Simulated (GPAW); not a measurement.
Consider ZrO2 (P4_2/nmc).

```cif
data_structure
_symmetry_space_group_name_H-M 'P 1'
_symmetry_Int_Tables_number 1
_cell_length_a 3.5961
_cell_length_b 3.5961
_cell_length_c 5.1770
_cell_angle_alpha 90.000
_cell_angle_beta 90.000
_cell_angle_gamma 90.000
_cell_volume 66.95
loop_
_atom_site_label
_atom_site_type_symbol
_atom_site_fract_x
_atom_site_fract_y
_atom_site_fract_z
_atom_site_occupancy
Zr1 Zr 0.50000 0.50000 0.50000 1
Zr2 Zr 0.00000 0.00000 0.00000 1
O3 O 0.50000 0.00000 0.79700 1
O4 O 0.50000 0.00000 0.29700 1
O5 O 0.00000 0.50000 0.70300 1
O6 O 0.00000 0.50000 0.20300 1
```

Absorber: atom 1, with 4 O at 2.08 Å and 4 O at 2.37 Å (distorted cubic, site symmetry -4m2). Method: GPAW, PBE, full core hole (charged cell), 12-atom cell with 5.1 Å between holes, 5×5×5 k points, dipole transitions, Gaussian full width 1.57 eV up to 4 eV, rising linearly to 3.5 eV at 25 eV.

**Question.** Predict the near-edge structure at the Zr L₃ edge.

Main maxima up to 30 eV above the zero (height): 0.4 eV (4.30), 2.2 eV (4.62) and 17.8 eV (0.55). At an L edge the dipole rule selects empty d (and weakly s) states on the absorber, and the strong line at the onset measures the empty part of its d band. 

The Zr L₃ spectrum (energy from the lowest empty level; intensity scaled to a mean of 1 over the first 20 eV; polarised curves are means over the symmetry-equivalent atoms):

| E (eV) | isotropic | ε ⊥ c | ε ∥ c |
| --- | --- | --- | --- |
| -2.0 | 0.01 | 0.01 | 0.02 |
| -1.0 | 0.67 | 0.65 | 0.73 |
| 0.0 | 3.79 | 3.79 | 3.79 |
| 1.0 | 3.67 | 3.61 | 3.80 |
| 2.0 | 4.48 | 4.23 | 4.99 |
| 3.0 | 3.73 | 4.00 | 3.18 |
| 4.0 | 1.31 | 1.44 | 1.05 |
| 5.0 | 0.52 | 0.54 | 0.48 |
| 6.0 | 0.44 | 0.44 | 0.45 |
| 7.0 | 0.23 | 0.22 | 0.23 |
| 8.0 | 0.13 | 0.13 | 0.14 |
| 9.0 | 0.15 | 0.15 | 0.15 |
| 10.0 | 0.17 | 0.17 | 0.18 |
| 11.0 | 0.18 | 0.17 | 0.20 |
| 12.0 | 0.19 | 0.18 | 0.23 |
| 13.0 | 0.20 | 0.18 | 0.22 |
| 14.0 | 0.22 | 0.22 | 0.23 |
| 15.0 | 0.28 | 0.29 | 0.28 |
| 16.0 | 0.39 | 0.40 | 0.37 |
| 17.0 | 0.51 | 0.52 | 0.49 |
| 18.0 | 0.55 | 0.56 | 0.54 |
| 19.0 | 0.50 | 0.51 | 0.49 |
| 20.0 | 0.44 | 0.43 | 0.45 |
| 21.0 | 0.40 | 0.39 | 0.43 |
| 22.0 | 0.39 | 0.38 | 0.43 |
| 23.0 | 0.39 | 0.37 | 0.41 |
| 24.0 | 0.38 | 0.37 | 0.39 |
| 25.0 | 0.36 | 0.35 | 0.39 |
| 26.0 | 0.35 | 0.33 | 0.39 |
| 27.0 | 0.36 | 0.34 | 0.40 |
| 28.0 | 0.40 | 0.39 | 0.43 |
| 29.0 | 0.47 | 0.46 | 0.47 |
| 30.0 | 0.52 | 0.52 | 0.50 |
| 31.0 | 0.53 | 0.54 | 0.51 |
| 32.0 | 0.51 | 0.51 | 0.50 |

Only the L₃ part is meant: spin–orbit coupling of the core level isn't computed and the L₂ copy isn't added. The script folds with a Gaussian, whereas the core hole's own line is a Lorentzian, so the onset is too steep and the first peak too high. The holes are only 5.1 Å apart, so the shape is probably not converged with cell size; no larger cell was run here. The mesh is coarse (0.28 Å⁻¹ between points), so small maxima may be mesh ripples. The structure is a published determination, not relaxed.

Wall times of the underlying runs (GPAW, PBE, ZrO2, cutoff 500 eV), all on 4 MPI ranks of Arm Neoverse V2, shared host:

| run | atoms | k-mesh | spectrum's k-mesh | empty bands | core hole | wall time |
| --- | --- | --- | --- | --- | --- | --- |
| SCF | 6 | 7×7×5 | – | – | – | 12 s |
| core-level spectrum | 12 | 4×4×4 | 5×5×5 | 103 | FCH | 2 min |

[Banner, clock and machine lines of the logs are left out without a mark of their own.]

[Logs are printed without paths, hosts, clocks, repeated set-up lines and the standing remarks that a program may print on its own settings, such as how far it seeks lower states.]

[Hosts, paths, dates, database ids (printed as entryN), source tags and the programs' standing remarks are cut or masked in the printed files.]

[Lists of maxima count a maximum above −3 eV only where it reaches 4 % of the highest in the window and stands out from its surroundings by 2 % of it (1.5 % where it reaches 55 %); shoulders and weaker maxima are passed over, and of the rest the first, up to two pre-edge ones and the few strongest are named.]
